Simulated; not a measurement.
# O_F in LaOF (P4/nmm): charge-transition levels and formation energies

Wanted: the transition levels of a antisite in LaOF (P4/nmm), from a cell of 72 host atoms with 1 F taken out and 1 O put in.

Main program and level: unnamed code; place-levels on PBEsol runs: charge-transition levels and formation energies with image-charge correction and potential alignment at the atomic sites.

Most raw output is cut from this account.

**1. Starting point**

The cell holds 72 atoms: 24 La, 25 O and 23 F. Cell: a = 9.034 Å, b = 11.427 Å, c = 11.556 Å, α = 90.0°, β = 90.0°, γ = 108.4°. It derives from LaOF (space group P4/nmm). Nearest the centre at fractional (0.667, 0.667, 0.500): O72 at 0.00 Å, La39 at 2.60 Å, La60 at 2.60 Å, La59 at 2.60 Å, La38 at 2.60 Å, F67 at 2.86 Å, F33 at 2.86 Å, F69 at 2.86 Å.

Known beforehand: the electronic dielectric constant, (3.78, 3.78, 3.33), and the static one, (17.99, 17.99, 12.96), computed on the host (DFPT, PBEsol, on the r2SCAN cell), and a cell off the functional's own equilibrium shifts the ionic part.

The cell's shortest repeat is 9.0 Å.

**2. What was run first**

A transition level is the Fermi level at which two charge states cost the same, so each charge needs its own total energy, at its own relaxed structure.

Each atom starts 0.05 Å or so off its site in a random direction: a symmetric start keeps its symmetry, and would miss off-centre moves and Jahn–Teller distortions. Forces are taken at one point at (¼, ¼, ¼). The cell holds 1 electron more than the neutral one, with a uniform background that keeps it neutral on the whole.

The sampling was tested on the host first: at the k-points planned (1x1x1 shifted 0.25 0.25 0.25) its energy lies 0.000 eV an atom from the dense-mesh value, under the bound of 0.02 eV set for this test; that bounds the host's error, not the defect's.

One state's input; the others differ in charge, spin, start and seed, and in occupations where the table says so.

Contents of qm1.relax/input.yaml:

```yaml
crystal:
  lattice:
    - [8.08045284, 4.04022642, 0.0]
    - [-8.08045284, 8.08045284, 0.0]
    - [0.0, 0.0, 11.55571161]
  atoms:
    - { symbol: La, position: [0.16666667, 0.41666667, 0.35805185] }
    - { symbol: La, position: [0.5, 0.25, 0.35805185] }
[... 9 atom lines left out ...]
    - { symbol: O, position: [0.66666667, 0.41666667, 0.25] }
[... 17 atom lines left out ...]
    - { symbol: O, position: [0.66666667, 0.41666667, 0.75] }
[... 2 atom lines left out ...]
    - { symbol: F, position: [0.66666667, 0.41666667, 0.5] }
    - { symbol: F, position: [0.0, 0.0, 0.5] }
    - { symbol: F, position: [0.33333333, 0.33333333, 0.5] }
[... 2 atom lines left out ...]
    - { symbol: La, position: [0.5, 0.75, 0.35805185] }
    - { symbol: La, position: [0.83333333, 0.58333333, 0.35805185] }
[... 5 atom lines left out ...]
    - { symbol: O, position: [0.66666667, 0.66666667, 0.25] }
    - { symbol: O, position: [0.0, 0.75, 0.25] }
[... 12 atom lines left out ...]
    - { symbol: La, position: [0.5, 0.5, 0.64194815] }
    - { symbol: La, position: [0.83333333, 0.83333333, 0.64194815] }
[... 2 atom lines left out ...]
    - { symbol: O, position: [0.66666667, 0.66666667, 0.75] }
    - { symbol: O, position: [0.0, 0.75, 0.75] }
[... 1 atom line left out ...]
    - { symbol: O, position: [0.66666667, 0.91666667, 0.75] }
    - { symbol: F, position: [0.0, 0.75, 0.5] }
    - { symbol: F, position: [0.33333333, 0.58333333, 0.5] }
    - { symbol: F, position: [0.66666667, 0.91666667, 0.5] }
    - { symbol: F, position: [0.0, 0.5, 0.5] }
    - { symbol: F, position: [0.33333333, 0.83333333, 0.5] }
    - { symbol: O, position: [0.66666667, 0.66666667, 0.5] }
  host:
    repeats: [1, 2, 2]
    atoms:
      - { symbol: La, position: [0.16666667, 0.83333333, 0.71610369] }
      - { symbol: La, position: [0.5, 0.5, 0.71610369] }
      # ... 16 more atoms of the perfect host
total_charge: -1
basis:
  ecutwfc: 420
  xc_grid: 2
hamiltonian:
  xc: pbesol
kpoints:
  mp_grid: { grid: [1, 1, 1], shift: [0.25, 0.25, 0.25] }
scf:
  occupations: { method: fixed }
  max_iter: 60
output:
  forces: true
  charged_corrections:
    epsilon: [3.78, 3.78, 3.33]
    static_epsilon: [17.99, 17.99, 12.96]
    defect_position: [0.666667, 0.666667, 0.5]
relax:
  f_tol: 0.02
  max_steps: 80
  random_displacement: { amplitude: 0.05, seed: 6377 }
checkpoint:
  write: "../qm1.relax.run"
  compress: false
  write_wavefunctions: true
  write_every: 100000
```

The run is started by

```console
$ dft run input.yaml --threads 4 --pin off --max-ram 7536MiB --backend cpu --events-out ev --progress --plain --runs-dir out
```

Defect states can disperse in a cell of this size, so the energy is taken again at a 2×2×2 shifted mesh, on the relaxed structure.

The run of this state that the levels use, under PBEsol:

Contents of qm1.point/input.yaml:

```yaml
crystal:
  checkpoint: "../qm1.relax.run"
  host: checkpoint
total_charge: -1
basis:
  ecutwfc: 420
  xc_grid: 2
hamiltonian:
  xc: pbesol
kpoints:
  mp_grid: { grid: [2, 2, 2], shift: [0.5, 0.5, 0.5] }
scf:
  occupations: { method: fermi_dirac, width: 0.01 }
  max_iter: 60
output:
  forces: true
  eigenvalues: true
  charged_corrections:
    epsilon: [3.78, 3.78, 3.33]
    static_epsilon: [17.99, 17.99, 12.96]
    defect_position: [0.666667, 0.666667, 0.5]
  eigenstates: { localisation: true }
  populations: true
  band_densities: [{ bands: [v1, v1] }, { bands: [c1, c1] }]
  write_density: true
  write_potential: true
  volumetric_format: npy
  elf: true
checkpoint:
  read: "../qm1.relax.run"
  write: "../qm1.point.run"
  compress: false
  write_wavefunctions: false
  write_every: 100000
```

Relaxations under PBEsol at one point at (¼, ¼, ¼); times on 4 threads of Arm Neoverse V2, shared host:

```csv
charge,moment (μB),occupations,outcome,steps,largest displacement against the far atoms (Å),time
−1,0,fixed,converged,5,0.14,1.8 min
0,1,fixed,converged,7,0.11,8 min
```

Single points under PBEsol at a 2×2×2 shifted mesh; times on 4 threads of Arm Neoverse V2, shared host:

```csv
charge,moment (μB),occupations,outcome,time
−1,0,fermi-dirac,converged,2.5 min
0,1,fermi-dirac,converged,8.4 min
```

Distances (Å) from O72 to the nearest atoms after relaxation with PBEsol:

```csv
charge,moment (μB),1.,2.,3.,4.,5.,6.
−1,0,La 2.47,La 2.47,La 2.47,La 2.47,F 2.93,F 2.94
0,1,La 2.46,La 2.47,La 2.52,La 2.53,O 2.89,F 2.92
```

**3. Placing the levels, PBEsol**

A charged cell interacts with its images and the background, and its potential has another zero than the host's. place-levels removes the first by a point-charge model, screened by the static dielectric constant since the ions have relaxed around the charge, and the second by comparing potentials at atoms far from the defect.

The host is a run of the defect-free crystal in the same cutoffs, grids and k-points, so that basis and sampling errors cancel in part in the differences. Its band edges come from a run of the primitive cell that searches the zone for them. The host is run in a cell of 18 atoms on a matching mesh. Chemical potentials are energies per atom of F (F2 molecule) and O (O2 molecule), run with the same functional and cutoff.

Contents of levels.point.yaml:

```yaml
host:
  run: host.point.run
  levels_from: { run: edges.point.run }
states: [qm1.point.run, q0_M1.point.run]
geometry_from:
  qm1.point.run: qm1.relax.run
  q0_M1.point.run: q0_M1.relax.run
  host.point.run: host.relax.run
chemical_potentials:
  F:
    energy: -797.642924
    dataset: <sha256 of the dataset>
  O:
    energy: -558.282649
    dataset: "<sha256 of the dataset>"
epsilon: [3.78, 3.78, 3.33]
static_epsilon: [17.99, 17.99, 12.96]
vertical:
  - { from: qm1.point.run, to: qm1.point_neutral.run }
```

The run is started by

```console
$ dft place-levels levels.point.yaml -- --threads 4 --pin off --max-ram 7536MiB
```

Wall time 0.21 s (4 threads of Arm Neoverse V2, shared host).

Under PBEsol the gap is 4.61 eV, (0/−1) 0.11 eV.

Levels between the charges placed, in eV above the valence top:

```csv
,gap (eV),(0/−1)
PBEsol,4.61,0.11
```

Corrections by state:

```csv
charge,moment (μB),image terms and alignment (eV),band filling (eV),ε used,"over the lowest of its charge, as the program ranks them, band filling apart (eV)"
0,1.0,0.000,-,-,0.000
−1,0.0,0.087,-,"principal values (12.96, 17.99, 17.99)",0.000
```

The charged structures listed were also run neutral, and place-levels reads from each pair, by the potential or the spins, how wide the charge is by which they differ; that can be the carrier of either run.

```csv
charge,rms radius (Å),spread where it is widest against the cell (Å),wide from (Å),reading
−1,6.1,4.09,2.00,wide
```

The neutral runs of these pairs need not share the spin of the lowest neutral state, and very wide values only mean spread over the cell.

From the program's caveats on the states, each cut to its opening words:

- charge 0 (1 μB): its displacements don't fall off away from the defect: farther atoms stand 0.02 Å off the host's places
- charge −1: it parts from the run at its places by a charge that spreads by about 4.1 Å along one vector (2 Å or more is wide), by its potential at epsilon [3.78, 3.78, [...]
- charge −1: its displacements don't fall off away from the defect: farther atoms stand 0.026 Å off the host's places

Chemical potentials of the elements' reference phases, run alike. Formation energies (elemental references), with the Fermi level at the valence top and at the conduction bottom (gap 4.61 eV):

```csv
charge,at valence top (eV),at conduction bottom (eV),correction included (eV)
0,3.75,3.75,0.00
−1,3.86,-0.75,0.09
```

| Fermi level (eV) | lowest formation energy (eV) |
| --- | --- |
| 0.00 | 3.75 |
| 0.42 | 3.44 |
| 0.84 | 3.02 |
| 1.25 | 2.60 |
| 1.67 | 2.19 |
| 2.09 | 1.77 |
| 2.51 | 1.34 |
| 2.93 | 0.93 |
| 3.35 | 0.51 |
| 3.77 | 0.09 |
| 4.19 | -0.33 |
| 4.61 | -0.75 |

**4. The same at the relaxations' own k-points**

The relaxations' own energies give the levels at their sampling, for comparison.

Contents of levels.relax_mesh.yaml:

```yaml
host:
  run: host.relax.run
  levels_from: { run: edges.relax.run }
states: [qm1.relax.run, q0_M1.relax.run]
chemical_potentials:
  F:
    energy: -797.642924
    dataset: <sha256 of the dataset>
  O:
    energy: -558.282649
    dataset: "<sha256 of the dataset>"
```

The run is started by

```console
$ dft place-levels levels.relax_mesh.yaml -- --threads 4 --pin off --max-ram 7536MiB
```

Run time: 0.09 s. Hardware: 4 threads.

Levels between neighbouring charges, in eV above the valence top:

```csv
,gap (eV),(0/−1)
"one point at (¼, ¼, ¼)",4.61,0.10
a 2×2×2 shifted mesh,4.61,0.11
```

Going from one point at (¼, ¼, ¼) to a 2×2×2 shifted mesh moves the levels that carry no band-filling term by up to 0.00 eV and formation energies against the elements by up to 0.00 eV.

**5. place-levels, r2SCAN**

r2SCAN on the same structure is run to see how far the result rests on the functional, though not on the errors that semilocal functionals share; the sampling changes too, to one point at (¼, ¼, ¼), so differences hold both changes.

Contents of qm1.r2scan/input.yaml:

```yaml
crystal:
  checkpoint: "../qm1.relax.run"
  host: checkpoint
total_charge: -1
basis:
  ecutwfc: 500
  xc_grid: 2
hamiltonian:
  xc: r2scan
kpoints:
  mp_grid: { grid: [1, 1, 1], shift: [0.25, 0.25, 0.25] }
scf:
  occupations: { method: fermi_dirac, width: 0.01 }
  max_iter: 60
output:
  forces: true
  eigenvalues: true
  charged_corrections:
    epsilon: [3.78, 3.78, 3.33]
    static_epsilon: [17.99, 17.99, 12.96]
    defect_position: [0.666667, 0.666667, 0.5]
checkpoint:
  write: "../qm1.r2scan.run"
  compress: false
  write_wavefunctions: false
  write_every: 100000
```

Run time: 54 s. Hardware: 4 threads; peak memory 3.3 GiB; 3.5 min of CPU time.

Contents of levels.r2scan.yaml:

```yaml
host:
  run: host.r2scan.run
  levels_from: { run: edges.r2scan.run }
states: [qm1.r2scan.run, q0_M1.r2scan.run]
geometry_from:
  qm1.r2scan.run: qm1.relax.run
  q0_M1.r2scan.run: q0_M1.relax.run
  host.r2scan.run: host.relax.run
chemical_potentials:
  F:
    energy: -806.855705
    dataset: <sha256 of the dataset>
  O:
    energy: -565.983079
    dataset: "<sha256 of the dataset>"
```

The run is started by

```console
$ dft place-levels levels.r2scan.yaml -- --threads 4 --pin off --max-ram 7536MiB
```

It took 0.15 s on 4 threads.

Under r2SCAN the gap is 5.11 eV, (0/−1) 0.18 eV.

**6. Another choice**

In this try the input is made faulty on purpose, to show what that does.

Another version of the file is tried.

levels.try1.yaml is levels.point.yaml with these lines changed:

```diff
-  F:
-    energy: -797.642924
-    dataset: <sha256 of the dataset>
-  O:
-    energy: -558.282649
-    dataset: "<sha256 of the dataset>"
+  F: -797.642924
+  O: -558.282649
```

The run is started by

```console
$ dft place-levels levels.try1.yaml -- --threads 4 --pin off --max-ram 7536MiB
```

Elapsed: 0.01 s, on 4 threads of Arm Neoverse V2, shared host.

The change: chemical potentials as bare numbers.

No levels were formed: the file was rejected.

**7. The ladder**

Levels between neighbouring charges, in eV above each run's own valence top:

```csv
,gap (eV),(0/−1),CPU time a state at this stage (restarts are quicker than cold starts)
"PBEsol, 2×2×2 shifted mesh",4.61,0.11,22 min
"r2SCAN on PBEsol structures, (¼, ¼, ¼)",5.11,0.18,12 min
```

**8. What came out**

```
gap of the host                                                             : 4.61 eV (PBEsol)
level (0/minus 1)                                                           : 0.11 eV above the valence top
lowest of the charges placed, just above the valence top (0.02 eV)          : 0
lowest of the charges placed, just below the conduction bottom (0.02 eV)    : −1
lowest formation energy at mid-gap of the charges run, elemental references : 1.56 eV
```

Of the charges placed (−1 and 0), the lowest changes at 0.11 eV (0/−1) above the valence top, in a gap of 4.61 eV. (0/−1) lies 0.11 eV from a band edge, less than the doubt on such levels. Charges above 0 and below −1 were not placed, so these runs say nothing of levels that involve them. States placed: 0 at 1 μB; −1 at 0 μB. Other spin states or structures, where not listed, weren't placed. Going from one point at (¼, ¼, ¼) to a 2×2×2 shifted mesh moves the levels that carry no band-filling term by up to 0.00 eV and formation energies against the elements by up to 0.00 eV. Limits: PBEsol makes the gap too small and tends to spread out bound carriers; where a gas molecule sets a chemical potential or the host's formation energy, its binding is uncorrected; spin–orbit coupling, which can matter with heavy atoms, is left out; force components of up to 0.13 eV/Å remain in a run at the final settings.

[Logs are printed without paths, hosts, clocks, repeated set-up lines and the standing remarks that a program may print on its own settings, such as how far it seeks lower states.]

[Hosts, paths, dates, database ids (printed as entryN), source tags and the programs' standing remarks are cut or masked in the printed files.]

[Where a table of states has a column of steps, it counts the stored structures, which are thinned; the runs took as many ionic steps or more.]

[A defect's name tells the site on which it was built; relaxed atoms can leave that site.]

[For some hosts the program warned that the k-mesh of the response run may be too coarse for force constants and the static dielectric constant; such warnings are not shown here.]
